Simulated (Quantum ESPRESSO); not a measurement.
# BaMn2As2: which magnetic order is lowest, part 3 of 3

Does BaMn2As2 prefer parallel or opposed moments, or none?

Quantum ESPRESSO 7.5; PBE; plane waves with GBRV 1.5 PBE potentials, no spin-orbit coupling.

So far, absolute magnetization (μB): step 2 (run 1 (ferro ++)) 8.27; step 3 (antiferromagnetic, Kohn–Sham states 34, start moments [0.0 …) 8.33.

**5. Run 4, typed as antiferro q=(0,0,1/2) +−+−**

The cell is doubled to 10 atoms to hold this order.

Contents of pw.in:

```
&CONTROL
  calculation = 'scf'
  prefix = 'pwscf'
  outdir = './tmp'
  pseudo_dir = './pseudo'
  disk_io = 'nowf'
/
&SYSTEM
  ibrav = 0
  celldm(1) = 8
  nat = 10
  ntyp = 4
  ecutwfc = 40
  ecutrho = 280
  nbnd = 64
  occupations = 'smearing'
  smearing = 'fd'
  degauss = 0.00367493
  nspin = 2
  starting_magnetization(1) = 0
  starting_magnetization(2) = 0.2333
  starting_magnetization(3) = -0.2333
  starting_magnetization(4) = 0
/
&ELECTRONS
  conv_thr = 2d-08
  electron_maxstep = 150
  mixing_beta = 0.3
/
ATOMIC_SPECIES
Ba    137.3270 ba_pbe_v1.uspp.F.UPF
Mn1    54.9380 mn_pbe_v1.5.uspp.F.UPF
Mn2    54.9380 mn_pbe_v1.5.uspp.F.UPF
As     74.9216 as_pbe_v1.uspp.F.UPF
CELL_PARAMETERS alat
  -0.5035741596993    0.5035741596993    1.5803981602362
   0.5035741596993   -0.5035741596993    1.5803981602362
   1.0071483193986    1.0071483193986   -3.1607963204723
ATOMIC_POSITIONS crystal
Ba      0.0000000000    0.0000000000    0.0000000000
Ba      0.0000000000    0.0000000000    0.5000000000
Mn1     0.7500000000    0.2500000000    0.2500000000
Mn2     0.7500000000    0.2500000000    0.7500000000
Mn1     0.2500000000    0.7500000000    0.2500000000
Mn2     0.2500000000    0.7500000000    0.7500000000
As      0.6380767200    0.6380767200    0.0000000000
As      0.6380767200    0.6380767200    0.5000000000
As      0.3619232800    0.3619232800    0.0000000000
As      0.3619232800    0.3619232800    0.5000000000
K_POINTS automatic
10 10 5 0 0 0
```

Started as:

```
$ OMP_NUM_THREADS=1 mpirun -n 4 pw.x -nk 4 -in pw.in > pw.out
```

The program printed:

```text
     [... lines left out ...]
Program PWSCF v.7.5 starts
     [... lines left out ...]
     number of atoms/cell      =           10
     [... lines left out ...]
     number of electrons       =       100.00
     number of Kohn-Sham states=           64
     kinetic-energy cutoff     =      40.0000  Ry
     charge density cutoff     =     280.0000  Ry
     scf convergence threshold =      2.0E-08
     [... lines left out ...]
      8 Sym. Ops., with inversion, found ( 4 have fractional translation)
     [... lines left out ...]
     number of k points=    93  Fermi-Dirac smearing, width (Ry)=  0.0037
     [... lines left out ...]
     iteration # 15     ecut=    40.00 Ry     beta= 0.30
     [... lines left out ...]
     Magnetic moment per site  (integrated on atomic sphere of radius R)
     atom   1 (R=0.345)  charge=  8.0068  magn=  0.0000
     atom   2 (R=0.345)  charge=  8.0068  magn=  0.0000
     atom   3 (R=0.254)  charge= 13.3019  magn=  3.7244
     atom   4 (R=0.254)  charge= 13.3019  magn= -3.7244
     atom   5 (R=0.254)  charge= 13.3019  magn=  3.7244
     atom   6 (R=0.254)  charge= 13.3019  magn= -3.7244
     atom   7 (R=0.254)  charge=  3.0831  magn=  0.0000
     atom   8 (R=0.254)  charge=  3.0831  magn=  0.0000
     atom   9 (R=0.254)  charge=  3.0831  magn=  0.0000
     atom  10 (R=0.254)  charge=  3.0831  magn=  0.0000
     [... lines left out ...]
     the Fermi energy is     9.2829 ev
!    total energy              =   -1146.91556622 Ry
     estimated scf accuracy    <       0.00000002 Ry
     smearing contrib. (-TS)   =      -0.00097882 Ry
     [... lines left out ...]
     total magnetization       =     0.00 Bohr mag/cell
     absolute magnetization    =    16.53 Bohr mag/cell
     convergence has been achieved in  15 iterations
```

The job ended after 19 min (4 MPI ranks of Arm Neoverse V2, shared host; peak memory 2.7 GiB; 77 min of CPU time).

Read from the output:

| Property | Result |
| --- | --- |
| smearing term TS | 0.01332 eV |
| magnetization | 0 μB |
| absolute magnetization | 16.53 μB |
| final state | antiferromagnetic |
| largest moment | 3.724 μB |

**6. Run 5 (no spin polarisation)**

Contents of pw.in:

```
&CONTROL
  calculation = 'scf'
  prefix = 'pwscf'
  outdir = './tmp'
  pseudo_dir = './pseudo'
  disk_io = 'nowf'
/
&SYSTEM
  ibrav = 0
  celldm(1) = 8
  nat = 5
  ntyp = 3
  ecutwfc = 40
  ecutrho = 280
  nbnd = 34
  occupations = 'smearing'
  smearing = 'fd'
  degauss = 0.00367493
/
&ELECTRONS
  conv_thr = 1d-08
  electron_maxstep = 150
  mixing_beta = 0.3
/
ATOMIC_SPECIES
Ba    137.3270 ba_pbe_v1.uspp.F.UPF
Mn     54.9380 mn_pbe_v1.5.uspp.F.UPF
As     74.9216 as_pbe_v1.uspp.F.UPF
CELL_PARAMETERS alat
  -0.5035741596993    0.5035741596993    1.5803981602362
   0.5035741596993   -0.5035741596993    1.5803981602362
   0.5035741596993    0.5035741596993   -1.5803981602362
ATOMIC_POSITIONS crystal
Ba      0.0000000000    0.0000000000    0.0000000000
Mn      0.7500000000    0.2500000000    0.5000000000
Mn      0.2500000000    0.7500000000    0.5000000000
As      0.6380767200    0.6380767200    0.0000000000
As      0.3619232800    0.3619232800    0.0000000000
K_POINTS automatic
10 10 10 0 0 0
```

The program printed:

```text
     [... lines left out ...]
Program PWSCF v.7.5 starts
     [... lines left out ...]
     number of atoms/cell      =            5
     [... lines left out ...]
     number of electrons       =        50.00
     number of Kohn-Sham states=           34
     kinetic-energy cutoff     =      40.0000  Ry
     charge density cutoff     =     280.0000  Ry
     scf convergence threshold =      1.0E-08
     [... lines left out ...]
     16 Sym. Ops., with inversion, found
     [... lines left out ...]
     number of k points=   102  Fermi-Dirac smearing, width (Ry)=  0.0037
     [... lines left out ...]
     iteration # 14     ecut=    40.00 Ry     beta= 0.30
     [... lines left out ...]
     the Fermi energy is     8.9005 ev
!    total energy              =    -573.28852889 Ry
     estimated scf accuracy    <          2.2E-09 Ry
     smearing contrib. (-TS)   =      -0.00658981 Ry
     [... lines left out ...]
     convergence has been achieved in  14 iterations
```

Elapsed: 2.3 min, on 4 MPI ranks; peak memory 0.93 GiB; 9.3 min of CPU time.

Numbers from this step:

```yaml
smearing_term_ts: 0.08966 eV
final_state: non-magnetic (no spin polarisation)
```

**7. Ranking**

An order is kept where moments of 0.15 μB or more survive with the typed signs; meshes match where a doubled cell samples the same k points as the first cell.

Orders:

```
                     start        final state  typed order kept  energy over the lowest (meV a seeded atom)  largest site moment (μB)  net moment (μB a cell of the first run)  mesh matched  CPU time (s)
                  ferro ++      ferromagnetic               yes                                       385.7                     3.643                                    7.863           yes          1129
              antiferro +-  antiferromagnetic               yes                                           0                     3.719                                        0           yes          1125
antiferro q=(0,1/2,0) +-+-  antiferromagnetic               yes                                       179.7                     3.732                                        0           yes          8023
antiferro q=(0,0,1/2) +-+-  antiferromagnetic               yes                                       128.2                     3.724                                        0           yes          4595
      no spin polarisation       non-magnetic                 -                                        1280                         0                                        0           yes         559.6
```

**8. Results**

```json
{
  "lowest state found": "antiferromagnetic (from antiferro +-)",
  "largest site moment": "3.72 μB",
  "next state with moments": "antiferromagnetic, 128 meV a seeded atom higher",
  "state without moments": "1280 meV a seeded atom higher"
}
```

**Reading.** Only these 5 starts were compared; other wavevectors, canted and longer-period orders were not. A computed site moment is spin alone and hangs on the region that is counted: the program's spheres do not touch and miss the tail of the moment. Measured moments hold any orbital part as well, and belong to the order of the sample, which need not be the order of this run.

Calculation against experiment:

| quantity | measured | in the sphere |
| --- | --- | --- |
| moment (Mn) (μB) | 3.88 | 3.72 (-4.1 %) |

Measured values from arxiv:1512.07085 (2015).

Verdict: The moment is off by -4.1 %. No cell relaxation is part of this session.

[Logs and program files are shortened in this print: banners, set-up blocks, solver, clock and traceback lines can be left out without a mark of their own.]

[Logs are printed without paths, hosts, clocks, repeated set-up lines and the standing remarks that a program may print on its own settings, such as how far it seeks lower states.]

[Hosts, paths, dates, database ids (printed as entryN), source tags and the programs' standing remarks are cut or masked in the printed files.]

[Where a cell is said to come from a database of computed structures, the database is the Materials Project.]
